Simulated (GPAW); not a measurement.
## O K-edge XANES of Ta2O5 (Pmmm)

Aim: the dependence of the O K near-edge features of Ta2O5 (Pmmm) on volume.

Program: GPAW 26.7.0. Level of theory: X-ray absorption from dipole matrix elements to empty bands, plane-wave PAW PBE, without spin-orbit coupling. Results are calculated unless marked as measured.

## Step 1: Starting point

It takes space group Pmmm (No. 47, orthorhombic). The conventional cell has a = 3.677 Å, b = 3.897 Å, c = 6.217 Å, α = 90.00°, β = 90.00°, γ = 90.00°. Ta has 6 O at 1.84 to 1.98 Å nearest. Ta has 6 O at 1.95 to 2.16 Å nearest. Nearest to O lie 2 Ta at 1.95 Å. Nearest to O lie 2 Ta at 1.84 Å. O has 2 Ta at 1.95 Å nearest. Nearest to O lie 3 Ta at 1.98 to 2.16 Å. Farther neighbours and most contacts between anions are not listed.

Coordinates:

```xyz
7
Lattice="3.6770 0.0000 0.0000 0.0000 3.8970 0.0000 0.0000 0.0000 6.2170" Properties=species:S:1:pos:R:3 pbc="T T T"
Ta    0.0000    0.0000    0.0000
Ta    1.8385    0.0000    3.1085
O     0.0000    1.9485    0.0000
O     1.8385    0.0000    0.0000
O     1.8385    1.9485    3.1085
O     0.0000    0.0000    4.2338
O     0.0000    0.0000    1.9832
```

## Step 2: Ground state of the crystal

The ground state comes first: it tells whether the system has a gap, which decides how the excited electron is treated.

scf.py reads:

```python
import numpy as np
from ase import Atoms
from ase.parallel import parprint, paropen
from gpaw import GPAW, PW, FermiDirac, Mixer, MixerDif, setup_paths
from gpaw.test import gen
setup_paths.insert(0, '.')
gen('O', name='nch1s', xcname='PBE', corehole=(1, 0, 0), write_xml=True)
from gpaw.mpi import world
world.barrier()

atoms = Atoms('Ta2O5',
    cell=[[3.677, 0, 0],
     [0, 3.897, 0],
     [0, 0, 6.217]],
    scaled_positions=[[0, 0, 0],
     [0.5, 0, 0.5],
     [0, 0.5, 0],
     [0.5, 0, 0],
     [0.5, 0.5, 0.5],
     [0, 0, 0.681],
     [0, 0, 0.319]],
    pbc=True)
atoms.calc = calc = GPAW(legacy_gpaw=True, mode=PW(500, force_complex_dtype=True), xc='PBE', setups={3: 'nch1s'},
    kpts={'size': (7, 6, 4), 'gamma': True}, occupations=FermiDirac(0.05),
    charge=0, mixer=Mixer(0.1, 5, 50), maxiter=150,
    convergence={'density': 0.0001, 'eigenstates': 1e-6}, txt='scf.txt')
energy = atoms.get_potential_energy() + calc.get_reference_energy()
ef = calc.get_fermi_level()
out = dict(energy=energy, fermi=ef, forces=atoms.get_forces().tolist())
parprint(f'all-electron energy {energy:.4f} eV, Fermi level {ef:.4f} eV')
ev = np.array([[calc.get_eigenvalues(k, s) for k in range(len(calc.get_ibz_k_points()))] for s in range(calc.get_number_of_spins())])
out['homo'], out['lumo'], out['counts'] = ev[ev < ef].max(), ev[ev > ef].min(), sorted(set((ev < ef).sum((0, 2)).tolist()))
out['filled'] = (ev[:, 0] < ef).sum(1).tolist()
import json
with paropen('out.json', 'w') as f:
    json.dump(out, f)
```

On the command line:

```bash
> OMP_NUM_THREADS=1 mpirun -n 4 gpaw python scf.py
```

Numbers of over 12 decimals in the logs are rounded to 6 here.

Log:

```text
Input parameters:
  convergence: {density: 0.0001,
                eigenstates: 1e-06}
  kpts: {gamma: True,
         size: (7, 6, 4)}
  maxiter: 150
  mixer: {backend: pulay,
          beta: 0.1,
          method: separate,
          nmaxold: 5,
          weight: 50}
  mode: {ecut: 500.0,
         force_complex_dtype: True,
         name: pw}
  occupations: {fixmagmom: False,
                name: fermi-dirac,
                width: 0.05}
  setups: {3: nch1s}
  xc: PBE

Initialize ...

[... PAW data sets ...]

Reference energy: -858549.144422  # eV

Spin-paired calculation

[... convergence settings ...]
Symmetries present (total): 8
  [... symmetry matrices ...]

168 k-points: 7 x 6 x 4 Monkhorst-Pack grid + [0.000000,1/12,1/8]
48 k-points in the irreducible part of the Brillouin zone
       k-points in crystal coordinates                weights
   0:     0.00000000    0.00000000    0.00000000          1/168
   1:     0.00000000    0.00000000    0.25000000          2/168
   2:     0.00000000    0.00000000    0.50000000          1/168
   3:     0.00000000    0.16666667    0.00000000          2/168
   4:     0.00000000    0.16666667    0.25000000          4/168
   5:     0.00000000    0.16666667    0.50000000          2/168
   6:     0.00000000    0.33333333    0.00000000          2/168
   7:     0.00000000    0.33333333    0.25000000          4/168
   8:     0.00000000    0.33333333    0.50000000          2/168
   9:     0.00000000    0.50000000    0.00000000          1/168
          ...
  47:     0.42857143    0.50000000    0.50000000          2/168

Wave functions: Plane wave expansion
  Cutoff energy: 500.000 eV
  Number of coefficients (min, max): 2244, 2302
  Pulay-stress correction: 0.000000 eV/Ang^3 (de/decut=0.000000)
  Using FFTW library
  Wavefunction extrapolation:
    Improved wavefunction reuse through dual PAW basis

Occupation numbers: Fermi-Dirac:
  width: 0.0500  # eV

Eigensolver
   Davidson(niter=2)

Densities:
  Coarse grid: 20*21*35 grid
  Fine grid: 40*42*70 grid
  Total Charge: 0.000000

Density mixing:
  Method: separate
  Backend: pulay
  Linear mixing parameter: 0.1
  old densities: 5
  Width of damping distribution: 1.1
  Damping of long wavelength oscillations: 50

[... Hamiltonian set-up ...]
Number of atoms: 7
Number of atomic orbitals: 46
Number of bands in calculation: 38
Number of valence electrons: 56
Bands to converge: occupied

... initialized

Initializing position-dependent things.

Density initialized from atomic densities
Creating initial wave functions:
  38 bands from LCAO basis set

Positions:
   0 Ta     0.000000    0.000000    0.000000    ( 0.0000,  0.0000,  0.0000)
   1 Ta     1.838500    0.000000    3.108500    ( 0.0000,  0.0000,  0.0000)
   2 O      0.000000    1.948500    0.000000    ( 0.0000,  0.0000,  0.0000)
   3 O      1.838500    0.000000    0.000000    ( 0.0000,  0.0000,  0.0000)
   4 O      1.838500    1.948500    3.108500    ( 0.0000,  0.0000,  0.0000)
   5 O      0.000000    0.000000    4.233777    ( 0.0000,  0.0000,  0.0000)
   6 O      0.000000    0.000000    1.983223    ( 0.0000,  0.0000,  0.0000)

Unit cell:
           periodic     x           y           z      points  spacing
  1. axis:    yes    3.677000    0.000000    0.000000    20     0.1838
  2. axis:    yes    0.000000    3.897000    0.000000    21     0.1856
  3. axis:    yes    0.000000    0.000000    6.217000    35     0.1776

  Lengths:   3.677000   3.897000   6.217000
  Angles:   90.000000  90.000000  90.000000

Effective grid spacing dv^(1/3) = 0.1823

iter:   1   -72.309581
iter:   2   -66.367462   -0.83  -0.85
iter:   3   -61.031863   -0.13  -0.96
iter:   4   -61.596098   -1.45  -1.38
iter:   5   -61.194030   -1.81  -1.30
iter:   6   -60.993025   -1.21  -1.58
iter:   7   -60.925765   -2.61  -2.00
iter:   8   -60.926739   -2.77  -2.21
iter:   9   -60.921885c  -3.57  -2.33
iter:  10   -60.920940c  -3.82  -2.58
iter:  11   -60.921951c  -4.23  -2.72
iter:  12   -60.921169c  -4.71  -2.99
iter:  13   -60.920909c  -5.00  -3.36
iter:  14   -60.920828c  -5.60  -3.47
iter:  15   -60.920762c  -5.72  -3.60
iter:  16   -60.920746c  -6.38c -3.76
iter:  17   -60.920743c  -7.31c -4.09c

Converged after 17 iterations.

Dipole moment: (0.000000, -0.000000, 0.000000) |e|*Ang

Energy contributions relative to reference atoms: (reference = -858549.144422)

Kinetic:        +55.684337
Potential:      -63.595827
External:        +0.000000
XC:             -53.367027
Entropy (-ST):   -0.001874
Local:           +0.358710
SIC:             +0.000000
--------------------------
Free energy:    -60.921680
Extrapolated:   -60.920743

Showing only first 2 kpts
 Kpt  Band  Eigenvalues  Occupancy
  0    26      4.99100    2.00000
  0    27      5.16839    2.00000
  0    28      6.18238    0.01851
  0    29      6.58892    0.00001

  1    26      4.97179    2.00000
  1    27      5.16179    2.00000
  1    28      6.59708    0.00000
  1    29      6.62506    0.00000

Fermi level: 5.94871

Gap: 0.277 eV
Transition (v -> c):
  (s=0, k=47, n=27, [0.43, 0.50, 0.50]) -> (s=0, k=36, n=28, [0.43, 0.00, 0.00])
Direct/indirect transitions are different
Direct gap: 0.464 eV
Transition at: (s=0, k=45, n=27, [0.43, 0.50, 0.00])

Forces in eV/Ang:
  0 Ta   -0.00000    0.00000    0.00000
  1 Ta    0.00000    0.00000    0.00000
  2 O     0.00000    0.00000    0.00000
  3 O     0.00000    0.00000    0.00000
  4 O    -0.00000    0.00000    0.00000
  5 O     0.00000    0.00000   -0.88073
  6 O     0.00000    0.00000    0.88073
Scalar-relativistic atomic PBE calculation for O (Oxygen, Z=8)
Core hole in 1s state (1s occupation: 2.0)
300 radial gridpoints.
|------------------------------------------------|
|------------------------------------------------|
[... the atom generator's iteration count ...]

Energy contributions:
-------------------------
Kinetic:      +74.889487
XC:            -8.275248
Potential:   -141.614183
-------------------------
Total:        -74.999944

state      eigenvalue         ekin         rmax
-----------------------------------------------
1s^2.0 :   -18.913699    29.145489        0.129
2s^2.0 :    -0.880545     3.220963        0.871
2p^4.0 :    -0.331818     2.539146        0.819
-----------------------------------------------
(units: Bohr and Hartree)

Generating PAW setup
Kinetic energy of the core from tauc = 58.337696
Cutoffs:
rc(s)=1.300
rc(p)=1.130
rc(d)=1.170
rc(vbar)=1.300
rc(comp)=1.260
rc(nct)=1.300

Kinetic energy of the core states: 58.290978
Charge: 0.0
Core electrons: 2.0
Valence electrons: 6.0
Pseudo-core charge: 0.000736
Shape function alpha=6.299
Pseudo-electron charge 5.680117
state    eigenvalue         norm
--------------------------------
2s(2) :    -0.880545     1.081993
*s    :     0.119455
2p(4) :    -0.331818     0.878848
*p    :     0.668182
*d    :     0.000000
--------------------------------

Diagonalizing with gridspacing h=0.050

state   all-electron     PAW
-------------------------------
2s:      -0.880545    -0.881653
2p:      -0.331818    -0.335594
*d:                    0.049820
*f:                    0.077145
-------------------------------
all-electron energy -858610.0652 eV, Fermi level 5.9487 eV
```

Run time: 20 s. Hardware: 4 MPI ranks of AMD EPYC 9R14 (Zen 4), shared host; peak memory 0.21 GiB.

The mesh shows a gap of only 0.28 eV, so the system is treated as a metal and the core electron is put at the Fermi level (neutral cell).

## Step 3: Supercell without a hole, the energy reference

The photon energy needs a difference of total energies, so the cell and mesh of the coming hole run are first run without a hole.

Changes to scf.py since step 2:

```diff
@@ -10,16 +10,23 @@
 
-atoms = Atoms('Ta2O5',
-    cell=[[3.677, 0, 0],
-     [0, 3.897, 0],
-     [0, 0, 6.217]],
+atoms = Atoms('Ta4O10',
+    cell=[[-3.677, 3.897, 0],
+     [-3.677, -3.897, 0],
+     [3.677, 0, 6.217]],
     scaled_positions=[[0, 0, 0],
-     [0.5, 0, 0.5],
-     [0, 0.5, 0],
-     [0.5, 0, 0],
+     [0.5, 0.5, 0],
+     [0, 0, 0.5],
      [0.5, 0.5, 0.5],
-     [0, 0, 0.681],
-     [0, 0, 0.319]],
+     [0.25, 0.75, 0],
+     [0.75, 0.25, 0],
+     [0.75, 0.75, 0],
+     [0.25, 0.25, 0],
+     [0.25, 0.75, 0.5],
+     [0.75, 0.25, 0.5],
+     [0.3405, 0.3405, 0.681],
+     [0.8405, 0.8405, 0.681],
+     [0.1595, 0.1595, 0.319],
+     [0.6595, 0.6595, 0.319]],
     pbc=True)
-atoms.calc = calc = GPAW(legacy_gpaw=True, mode=PW(500, force_complex_dtype=True), xc='PBE', setups={3: 'nch1s'},
-    kpts={'size': (7, 6, 4), 'gamma': True}, occupations=FermiDirac(0.05),
+atoms.calc = calc = GPAW(legacy_gpaw=True, mode=PW(500, force_complex_dtype=True), xc='PBE', setups={6: 'nch1s'},
+    kpts={'size': (4, 4, 4), 'gamma': True}, occupations=FermiDirac(0.1),
     charge=0, mixer=Mixer(0.1, 5, 50), maxiter=150,
```

Log:

```text
Input parameters:
  convergence: {density: 0.0001,
                eigenstates: 1e-06}
  kpts: {gamma: True,
         size: (4, 4, 4)}
  maxiter: 150
  mixer: {backend: pulay,
          beta: 0.1,
          method: separate,
          nmaxold: 5,
          weight: 50}
  mode: {ecut: 500.0,
         force_complex_dtype: True,
         name: pw}
  occupations: {fixmagmom: False,
                name: fermi-dirac,
[...]
<dir> UserWarning: Initial realspace grid (28,28,40) inconsistent with symmetries.
  warnings.warn(
<dir> UserWarning: Initial realspace grid (28,28,40) inconsistent with symmetries.
  warnings.warn(
<dir> UserWarning: Using symmetrized grid: (40,40,40).

  warnings.warn('Using symmetrized grid: ({},{},{}).\n'.format(*N_c))
<dir> UserWarning: Using symmetrized grid: (40,40,40).

  warnings.warn('Using symmetrized grid: ({},{},{}).\n'.format(*N_c))
all-electron energy -1717220.1221 eV, Fermi level 5.9296 eV
[key lines of the parts left out:]
Converged after 16 iterations.
Dipole moment: (-0.000000, -0.000000, 0.000000) |e|*Ang
Free energy:   -121.846034
Fermi level: 5.92962
```

Elapsed: 47 s, on 4 MPI ranks; peak memory 0.37 GiB.

Reference energy: -1717220.122 eV with the cores included.

(Part 1 of 3 ends here.)

[Banner, clock and machine lines of the logs are left out without a mark of their own.]

[Logs are printed without paths, hosts, clocks, repeated set-up lines and the standing remarks that a program may print on its own settings, such as how far it seeks lower states.]

[Hosts, paths, dates, database ids (printed as entryN), source tags and the programs' standing remarks are cut or masked in the printed files.]

[Lists of maxima count a maximum above −3 eV only where it reaches 4 % of the highest in the window and stands out from its surroundings by 2 % of it (1.5 % where it reaches 55 %); shoulders and weaker maxima are passed over, and of the rest the first, up to two pre-edge ones and the few strongest are named.]
